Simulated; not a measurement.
# Collinear magnetic orders of LaMnSbO

Aim: find out whether LaMnSbO carries moments, and which collinear order costs least.

Method: LDA; plane-wave spin-polarised DFT, collinear, default PAW files, self-consistent single point.

**1. Set-up**

The structure is tetragonal, space group P4/nmm (No. 129). The conventional cell has a = 4.320 Å, b = 4.320 Å, c = 9.729 Å, α = 90.00°, β = 90.00°, γ = 90.00°. La has 4 O at 2.43 Å nearest. Nearest to Mn lie 4 Sb at 2.84 Å and 4 Mn at 3.05 Å. Nearest to Sb lie 4 Mn at 2.84 Å. O has 4 La at 2.43 Å nearest. Farther neighbours and most contacts between anions are not listed.

**2. Start 1: ferro ++**

The density is converged from the given moments; the state reached depends on that start.

All moments start parallel, the simplest order.

input.yaml

```yaml
crystal:
  lattice:
    - [4.320066, 0.0, 0.0]
    - [0.0, 4.320066, 0.0]
    - [0.0, 0.0, 9.729454]
  atoms:
    - { symbol: La, position: [0.0, 0.5, 0.885753] }
    - { symbol: La, position: [0.5, 0.0, 0.114247] }
    - { symbol: Mn, position: [0.0, 0.0, 0.5], spin: 3.5 }
    - { symbol: Mn, position: [0.5, 0.5, 0.5], spin: 3.5 }
    - { symbol: Sb, position: [0.5, 0.0, 0.688779] }
    - { symbol: Sb, position: [0.0, 0.5, 0.311221] }
    - { symbol: O, position: [0.5, 0.5, 0.0] }
    - { symbol: O, position: [0.0, 0.0, 0.0] }
magnetization:
  spin_polarized: true
kpoints:
  mp_grid: { grid: [10, 10, 4] }
hamiltonian:
  xc: lda
scf:
  occupations: { method: fermi_dirac, width: 0.05 }
  lower_state_search: "off"
checkpoint:
  write: ground.run
  compress: false
  write_wavefunctions: false
  write_every: 100000
```

Launch:

```sh
$ dft run input.yaml --threads 4 --pin off --max-ram 8192MiB --backend cpu --events-out ev --progress --plain --runs-dir out
```

Numbers of over 12 decimals in the logs are rounded to 6 here.

The program printed:

```text
Engine: dft, aarch64-unknown-linux-gnu
Pseudopotentials: kind: paw
Pseudopotential: La, paw, valence charge 11, recommended cutoff 420 eV (normal), La.paw
Pseudopotential: Mn, paw, valence charge 15, recommended cutoff 420 eV (normal), Mn.paw
Pseudopotential: Sb, paw, valence charge 15, recommended cutoff 420 eV (normal), Sb.paw
Pseudopotential: O, paw, valence charge 6, recommended cutoff 420 eV (normal), O.paw
Functional definition: SPW92
  exchange = slater_x
  correlation = pw_c
Crystal: 8 atoms, lattice volume = 181.581 Å³
Basis set: ecut = 420 eV, 3529 PW (Γ)
Bands: 61, of which v1, the nominal top of the filled ones, is band 47 counted from 1 (46 counted from 0)
Symmetry: 16 space group operations
Space group: P4/nmm (ITA 129), of the structure as read, at distance tolerance 5.7e-5 Å
Magnetic group: BNS 129.411 (UNI 1071), of the structure as read, at distance tolerance 5.7e-5 Å
k-points: 63 of 400
Non-local potential: La, projectors of the file, l = 0: 3, l = 1: 2, l = 2: 2, l = 3: 3
Non-local potential: Mn, projectors of the file, l = 0: 3, l = 1: 2, l = 2: 3, l = 3: 1
Non-local potential: Sb, projectors of the file, l = 0: 2, l = 1: 2, l = 2: 2, l = 3: 2
Non-local potential: O, projectors of the file, l = 0: 2, l = 1: 2, l = 2: 1
PAW form: soft (Blöchl's): semilocal exchange-correlation on the pseudo side does not see the compensation charge
PAW frozen core: La, regenerated for the run's functional, and the local potential with it (the file was generated under x = pbe(κ = 0.804, μ = 0.219515), c = pbe(β = 0.066725))
PAW frozen core: Mn, regenerated for the run's functional, and the local potential with it (the file was generated under x = pbe(κ = 0.804, μ = 0.219515), c = pbe(β = 0.066725))
PAW frozen core: Sb, regenerated for the run's functional, and the local potential with it (the file was generated under x = pbe(κ = 0.804, μ = 0.219515), c = pbe(β = 0.066725))
PAW frozen core: O, regenerated for the run's functional, and the local potential with it (the file was generated under x = pbe(κ = 0.804, μ = 0.219515), c = pbe(β = 0.066725))
PAW one-centre angular grid: La, 590 points (default); XC on 64 Gauss nodes
PAW one-centre angular grid: Mn, 590 points (default); XC on 64 Gauss nodes
PAW one-centre angular grid: Sb, 590 points (default); XC on 64 Gauss nodes
PAW one-centre angular grid: O, 110 points (default); XC on 64 Gauss nodes
Initial density: superposition of atomic densities (chi_scale 0.1, normalization cell, long waves 74 % of neutral atoms (reshape's long-wave potential 1.74 eV rms, cloud 2.73 Å wide))
Starting moments: Σ|m| = 7 μB on 2 of 8 sites
Initial wavefunctions: pseudopotential atomic-orbital guess
Functional: x = slater, c = lda
SCF iter   1: F=—  HF=-33642.313463 eV  |F-HF|=—  |Δ(HF+E_count)|=         —  Δρ=2.67e-1 (↑1.09e-1 ↓2.67e-1)  dr2=5.87e2  dr2_m=1.56e1  M=1.200 μB ∫|m|=1.589 μB  β_m=0.30  ethr=3.10e-3  ⟨swp⟩=7.4  Hψ=32022  notcnv=0
preconditioner: auto → Kerker (q_TF=auto, 2.445 Å⁻¹)  [metal: Δε(μ)=0.003 eV  Ē_g=8.805 eV  σ=0.050 eV  W_gap=0.01  n_scr=54 (ndim 8)  ℏωp=20.2 eV  f_vac=0.000  D(μ)=6.10/eV (n_scr^D=54)]
spin=Collinear: Kerker preconditioning applied to the charge; magnetization (m = ρ↑ − ρ↓) channel mixes plain (no charge-response kernel on spin).
SCF iter   2: F=—  HF=-33635.557777 eV  |F-HF|=—  |Δ(HF+E_count)|=    6.76e0  Δρ=1.67e-1 (↑1.67e-1 ↓7.64e-2)  dr2=9.68e1  dr2_m=3.83e0  M=4.908 μB ∫|m|=5.417 μB  β_m=0.30  ethr=3.10e-3  ⟨swp⟩=8.1  Hψ=30848  notcnv=0  defer=178
SCF iter   3: F=—  HF=-33624.621449 eV  |F-HF|=—  |Δ(HF+E_count)|=    1.09e1  Δρ=3.03e-2 (↑2.58e-2 ↓3.03e-2)  dr2=6.24e0  dr2_m=6.37e-2  M=6.787 μB ∫|m|=7.169 μB  β_m=0.30  ethr=3.10e-3  ⟨swp⟩=7.1  Hψ=26571  notcnv=0  defer=18
Mixer restart at iter 3: flushing history
spin-set hold released at iteration 3 (the charge has settled, or the pull on large starting moments outlasts its swing): the magnetisation degrees of freedom join the quasi-Newton model from the next iteration; the mixer history was flushed
SCF iter   4: F=—  HF=-33623.875272 eV  |F-HF|=—  |Δ(HF+E_count)|=   7.46e-1  Δρ=1.25e-2 (↑1.19e-2 ↓1.25e-2)  dr2=5.11e0  dr2_m=6.76e-2  M=6.642 μB ∫|m|=7.094 μB  β_m=0.35  ethr=3.10e-3  ⟨swp⟩=2.7  Hψ=12554  notcnv=0  defer=650
SCF iter   5: F=—  HF=-33623.639884 eV  |F-HF|=—  |Δ(HF+E_count)|=   2.35e-1  Δρ=1.36e-2 (↑8.77e-3 ↓1.36e-2)  dr2=2.61e0  dr2_m=1.09e-1  M=7.003 μB ∫|m|=7.399 μB  β_m=0.46  ethr=3.10e-3  ⟨swp⟩=2.4  Hψ=8299  notcnv=0  defer=648
SCF iter   6: F=—  HF=-33623.473884 eV  |F-HF|=—  |Δ(HF+E_count)|=   1.66e-1  Δρ=1.02e-2 (↑1.02e-2 ↓8.42e-3)  dr2=9.93e-1  dr2_m=1.04e-1  M=7.502 μB ∫|m|=7.840 μB  β_m=0.47  ethr=2.77e-3  ⟨swp⟩=3.5  Hψ=10523  notcnv=0  defer=634
SCF iter   7: F=—  HF=-33623.424898 eV  |F-HF|=—  |Δ(HF+E_count)|=   4.90e-2  Δρ=9.32e-3 (↑3.97e-3 ↓9.32e-3)  dr2=2.18e-1  dr2_m=6.04e-2  M=8.183 μB ∫|m|=8.429 μB  β_m=0.66  ethr=1.06e-3  ⟨swp⟩=4.3  Hψ=12573  notcnv=0  defer=610
SCF iter   8: F=—  HF=-33623.398775 eV  |F-HF|=—  |Δ(HF+E_count)|=   2.61e-2  Δρ=1.12e-3 (↑1.12e-3 ↓8.36e-4)  dr2=3.83e-2  dr2_m=3.75e-4  M=8.255 μB ∫|m|=8.494 μB  β_m=0.73  ethr=2.32e-4  ⟨swp⟩=3.7  Hψ=11856  notcnv=0  defer=640
SCF iter   9: F=—  HF=-33623.393292 eV  |F-HF|=—  |Δ(HF+E_count)|=   5.48e-3  Δρ=1.31e-3 (↑4.54e-4 ↓1.31e-3)  dr2=1.66e-2  dr2_m=7.04e-4  M=8.285 μB ∫|m|=8.524 μB  β_m=0.86  ethr=4.07e-5  ⟨swp⟩=3.0  Hψ=9624  notcnv=0  defer=616
SCF iter  10: F=—  HF=-33623.390683 eV  |F-HF|=—  |Δ(HF+E_count)|=   2.61e-3  Δρ=2.65e-4 (↑2.65e-4 ↓2.52e-4)  dr2=2.55e-3  dr2_m=1.38e-5  M=8.274 μB ∫|m|=8.517 μB  β_m=0.90  ethr=1.76e-5  ⟨swp⟩=3.6  Hψ=10397  notcnv=0  defer=620
SCF iter  11: F=—  HF=-33623.390239 eV  |F-HF|=—  |Δ(HF+E_count)|=   4.44e-4  Δρ=1.81e-4 (↑1.81e-4 ↓1.29e-4)  dr2=1.72e-4  dr2_m=7.30e-6  M=8.281 μB ∫|m|=8.523 μB  β_m=0.95  ethr=2.71e-6  ⟨swp⟩=2.5  Hψ=11604  notcnv=0  defer=608
SCF iter  12: F=—  HF=-33623.390225 eV  |F-HF|=—  |Δ(HF+E_count)|=   1.43e-5  Δρ=9.86e-5 (↑6.55e-5 ↓9.86e-5)  dr2=6.85e-5  dr2_m=1.39e-6  M=8.290 μB ∫|m|=8.530 μB  β_m=0.83  ethr=1.83e-7  ⟨swp⟩=2.1  Hψ=12534  notcnv=0  defer=607
SCF iter  13: F=—  HF=-33623.390225 eV  |F-HF|=—  |Δ(HF+E_count)|=   9.17e-8  Δρ=3.11e-5 (↑3.11e-5 ↓2.33e-5)  dr2=4.97e-6  dr2_m=2.31e-7  M=8.288 μB ∫|m|=8.528 μB  β_m=0.77  ethr=7.29e-8  ⟨swp⟩=2.0  Hψ=9808  notcnv=0  defer=607
SCF iter  14: F=—  HF=-33623.390224 eV  |F-HF|=—  |Δ(HF+E_count)|=   8.87e-7  Δρ=1.93e-5 (↑1.00e-5 ↓1.93e-5)  dr2=2.58e-6  dr2_m=5.51e-8  M=8.288 μB ∫|m|=8.528 μB  β_m=0.88  ethr=5.29e-9  ⟨swp⟩=2.0  Hψ=11773  notcnv=0  defer=607
SCF iter  15: F=—  HF=-33623.390224 eV  |F-HF|=—  |Δ(HF+E_count)|=   2.08e-7  Δρ=6.12e-6 (↑6.12e-6 ↓5.05e-6)  dr2=2.02e-7  dr2_m=2.22e-9  M=8.288 μB ∫|m|=8.528 μB  β_m=0.78  ethr=2.74e-9  ⟨swp⟩=2.1  Hψ=8888  notcnv=0  defer=607
iter 16 met the thresholds in force, and the SCF goes on: an eigenvalue changes by 1.15 meV, over its tolerance of 0.50 meV (output.eigenvalues, Limitations)
SCF iter  16: F=-33623.390224 eV  HF=-33623.390224 eV  |F-HF|=5.78e-8  |Δ(HF+E_count)|=   3.84e-8  Δρ=3.04e-6 (↑3.04e-6 ↓2.76e-6)  dr2=7.17e-8  dr2_m=4.32e-10  M=8.288 μB ∫|m|=8.528 μB  β_m=0.89  ethr=1.06e-10  ⟨swp⟩=12.7  Hψ=37163  notcnv=0
SCF iter  17: F=-33623.390224 eV  HF=-33623.390224 eV  |F-HF|=5.23e-9  |Δ(HF+E_count)|=   7.06e-9  Δρ=1.07e-6 (↑1.07e-6 ↓6.27e-7)  dr2=5.98e-9  dr2_m=1.08e-10  M=8.288 μB ∫|m|=8.528 μB  ethr=7.63e-11  ⟨swp⟩=1.0  Hψ=16145  notcnv=0
SCF 1 converged in 17 iterations: F = -33623.390224 eV  dr2 = 5.98e-9
  greatest PAW one-centre occupation: 1.003 electrons in one spin orbital (limit 2), on the Mn atom at site 3 (counted from 0), in its partial waves of l = 1
SCF converged after 17 iterations
an eigenvalue changed by more than its tolerance at an iteration that met the thresholds in force, so the SCF went on 1 time: the last check found none over its tolerance
Magnetization: 8.2880 μB (51.1440 up, 42.8560 down)
Absolute magnetization: 8.5354 μB (∫|ρ↑−ρ↓|, with the PAW one-centre terms)
Spin contamination: 0.2398 ħ² per cell (⟨S²⟩ above its minimum at these occupations)
Per-site moments (μB) at R_I (Å): [(0.012895, 1.002070), (0.012895, 1.002070), (3.863116, 1.169586), (3.863116, 1.169586), (-0.026394, 1.169586), (-0.026394, 1.169586), (0.00996241, 1.002070), (0.00996241, 1.002070)]
Free energy (F): -33623.390224 eV
Harris-Foulkes:  -33623.390224 eV  (|F-HF|=5.23e-9)
Internal energy: -33623.345293 eV  (E = F + TS)
E sigma→0 (E₀):  -33623.367758 eV
Entropy (-TS):   -0.044930 eV (-5.616 meV/atom)
Fermi energy:    10.212862 eV
--- Per-component energies (eV) ---
  E_band       = -1016.396795
  E_kinetic    = 1744.732073
  E_local      = -10251.257446  (includes V_loc(G=0)·N_el)
  E_nonlocal   = 1542.814033
  E_hartree    = 4361.575218
  E_xc         = -916.012284
  E_vxc        = -957.265000  (∫ρ·V_xc dr)
  E_paw        = -22134.459154  (= ΣΔE_a)
  E_vpaw       = -1818.570500  (= ΣTr[D̂ρ^β])
  E_aug_tail   = 0.004857  (compensation charges beyond the density's cutoff)
  E_ewald      = -7973.467419
  E_core_change = 2.724829  (= ΣΔE_core)
  E_smearing   = -0.044930  (= −TS)
  E_closure    = -0.000000  (closes the sum)
  Σ components = -33623.390224   (vs F -33623.390224, Δ=0.00e0)
```

Wall time 51 s (4 threads of Arm Neoverse V1, shared host); peak memory 1.2 GiB; 3.4 min of CPU time.

Site moment by atom:

```csv
atom,site moment (μB)
La1,0.01
La2,0.01
Mn3,3.86
Mn4,3.86
Sb5,-0.03
Sb6,-0.03
O7,0.01
O8,0.01
```

The run ends ferromagnetic, with moments up to 3.86 μB.

**3. Order 2, typed as antiferro +−**

Now an order with opposed moments, at the same cutoff and smearing.

Edit input.yaml of step 2 so:

```diff
@@ -9,3 +9,3 @@
     - { symbol: Mn, position: [0.0, 0.0, 0.5], spin: 3.5 }
-    - { symbol: Mn, position: [0.5, 0.5, 0.5], spin: 3.5 }
+    - { symbol: Mn, position: [0.5, 0.5, 0.5], spin: -3.5 }
     - { symbol: Sb, position: [0.5, 0.0, 0.688779] }
@@ -28 +28,6 @@
   write_every: 100000
+output:
+  write_density: true
+  write_potential: true
+  elf: true
+  volumetric_format: npy
```

The program printed:

```text
[...]
Crystal: 8 atoms, lattice volume = 181.581 Å³
Basis set: ecut = 420 eV, 3529 PW (Γ)
Bands: 61, of which v1, the nominal top of the filled ones, is band 47 counted from 1 (46 counted from 0)
Symmetry: 8 space group operations
[...]
k-points: 63 of 400 (time reversal used)
[...]
Starting moments: Σ|m| = 7 μB on 2 of 8 sites
Starting magnetic order: antiferromagnet; an inversion exchanges its spin sublattices: spin-degenerate at every k-point
[...]
SCF iter   1: F=—  HF=-33642.324386 eV  |F-HF|=—  |Δ(HF+E_count)|=         —  Δρ=2.06e-1 (↑2.06e-1 ↓2.06e-1)  dr2=5.94e2  dr2_m=1.60e1  M=0.000 μB ∫|m|=1.450 μB  β_m=0.30  ethr=3.10e-3  ⟨swp⟩=7.3  Hψ=32561  notcnv=0  defer=5
[...]
SCF iter  17: F=-33623.994255 eV  HF=-33623.994255 eV  |F-HF|=2.12e-8  |Δ(HF+E_count)|=   2.44e-9  Δρ=2.09e-6 (↑2.09e-6 ↓1.95e-6)  dr2=3.55e-8  dr2_m=1.38e-10  M=-0.000 μB ∫|m|=8.326 μB  ethr=1.06e-10  ⟨swp⟩=13.3  Hψ=35640  notcnv=0
SCF 1 converged in 17 iterations: F = -33623.994255 eV  dr2 = 3.55e-8
[...]
SCF converged after 17 iterations
Magnetization: -0.0000 μB (47.0000 up, 47.0000 down)
Absolute magnetization: 8.3322 μB (∫|ρ↑−ρ↓|, with the PAW one-centre terms)
[...]
Per-site moments (μB) at R_I (Å): [(4.431790213835833e-7, 1.002070), (4.4317902150453165e-7, 1.002070), (3.827304, 1.169586), (-3.827313, 1.169586), (2.8376748860849003e-6, 1.169586), (2.8376748859554403e-6, 1.169586), (0.00707721, 1.002070), (-0.00707776, 1.002070)]
Free energy (F): -33623.994255 eV
[...]
Internal energy: -33623.992222 eV  (E = F + TS)
E sigma→0 (E₀):  -33623.993239 eV
Entropy (-TS):   -0.002033 eV (-0.254 meV/atom)
Fermi energy:    10.329029 eV
[...]
--- Band table (eV; the first three rows and the last of 126) ---
  k-point 0 ↑: bands = [... 43 lower, 9.0854, 9.8843, 10.1738, 10.1738, 10.6427, 10.8322, 11.3969, 11.9531, ... 10 higher]
  k-point 1 ↑: bands = [... 43 lower, 9.1166, 9.5896, 10.1599, 10.1599, 10.7104, 10.8215, 11.3969, 11.8349, ... 10 higher]
  k-point 2 ↑: bands = [... 43 lower, 9.1484, 9.2688, 10.1450, 10.1450, 10.7630, 10.8238, 11.3970, 11.7464, ... 10 higher]
  k-point 62 ↓: bands = [... 43 lower, 8.2134, 8.3059, 8.4863, 8.4863, 10.5921, 10.5921, 11.0613, 11.2509, ... 10 higher]
```

Wall time 86 s (4 threads); peak memory 1.2 GiB; 5.7 min of CPU time.

Site moment by atom:

```csv
atom,site moment (μB)
La1,0.00
La2,0.00
Mn3,3.83
Mn4,-3.83
Sb5,0.00
Sb6,0.00
O7,0.01
O8,-0.01
```

The run ends antiferromagnetic, with moments up to 3.83 μB, 75.5 meV an atom below the first run in free energy.

Spin density in the ac plane at fractional y = 0.000, with atoms of La and Mn and Sb and O within 0.2 Å of it.

Ten even steps from '0' (0.0 e/Å³) to '9' (6.1 e/Å³), each cell a mean:
```
00000000000000
00000000000000
00000000000000
00000000000000
00000000000000
00000000000000
00000000000000
00000000000000
00000000000000
00000000000000
31000000000002
95100000000027
63000000000014
10000000000000
00000000000000
00000000000000
00000000000000
00000000000000
00000000000000
00000000000000
00000000000000
00000000000000
00000000000000
00000000000000
```
Columns run along a (4.3 Å), rows up along c (9.7 Å). Atoms in or near the plane, at fractional coordinates: La at (0.50, 0.11), Mn at (0.00, 0.50), Sb at (0.50, 0.69), O at (0.00, 0.00).

Valence density in the ac plane at fractional y = 0.000, with atoms of La and Mn and Sb and O within 0.2 Å of it. It is the smooth field of the valence electrons, not physical close to the nuclei.

Ten steps, logarithmic in the rise over the least value, from '0' (0 e/Å³) to '9' (23 e/Å³), each cell a mean:
```
65310000001246
33100000000123
11000000000001
00000000000000
00001122211000
00012345421100
00013588742100
00113689852100
00112467532110
32111223221112
76311111111246
98521000001269
97410000001268
54210000000134
11000000000011
00000000000000
00000000000000
00000000000000
00001223211000
00012344432000
00023444443100
22123444443112
54322444432235
76421223221257
```
Columns run along a (4.3 Å), rows up along c (9.7 Å). Atoms in or near the plane, at fractional coordinates: La at (0.50, 0.11), Mn at (0.00, 0.50), Sb at (0.50, 0.69), O at (0.00, 0.00).

ELF in the ac plane at fractional y = 0.000, with atoms of La and Mn and Sb and O within 0.2 Å of it. It is the smooth field of the valence electrons, not physical close to the nuclei.

Ten even steps from '_' (0.00) to '@' (0.87), each cell a mean:
```
##%%@@++......::..__::##@@%%
@@%%##==..__________::++##@@
++==::......::::::......--==
..__..::==**####**++--..____
__..--++##********##**==::__
..::++**++==--::--==****==..
::--****==::______--==**++::
::--**++==..______::==**++--
..::++++==::......--++**==::
::::::==++==----==++++--::::
##++::::==++++++++++--::--**
@@%%==::::--======--::::**@@
@@##==....::::::::::..::++%%
==--::..................::==
............______..........
::::::....________......::::
::::....______________....::
......____..::::::..____....
______..--##%%%%%%**::______
______--%%@@%%##@@@@**::____
::....==@@%%--..==@@%%--....
##**::==%%%%--..==@@##::==##
@@@@**--**@@@@%%@@%%==--%%@@
==%%%%==::++%%@@##==::**@@**
```
Columns run along a (4.3 Å), rows up along c (9.7 Å). Atoms in or near the plane, at fractional coordinates: La at (0.50, 0.11), Mn at (0.00, 0.50), Sb at (0.50, 0.69), O at (0.00, 0.00).

(Continued in part 2 of 2.)

[Logs and program files are shortened in this print: banners, set-up blocks, solver, clock and traceback lines can be left out without a mark of their own.]

[Logs are printed without paths, hosts, clocks, repeated set-up lines and the standing remarks that a program may print on its own settings, such as how far it seeks lower states.]

[Hosts, paths, dates, database ids (printed as entryN), source tags and the programs' standing remarks are cut or masked in the printed files.]

[Where a cell is said to come from a database of computed structures, the database is the Materials Project.]
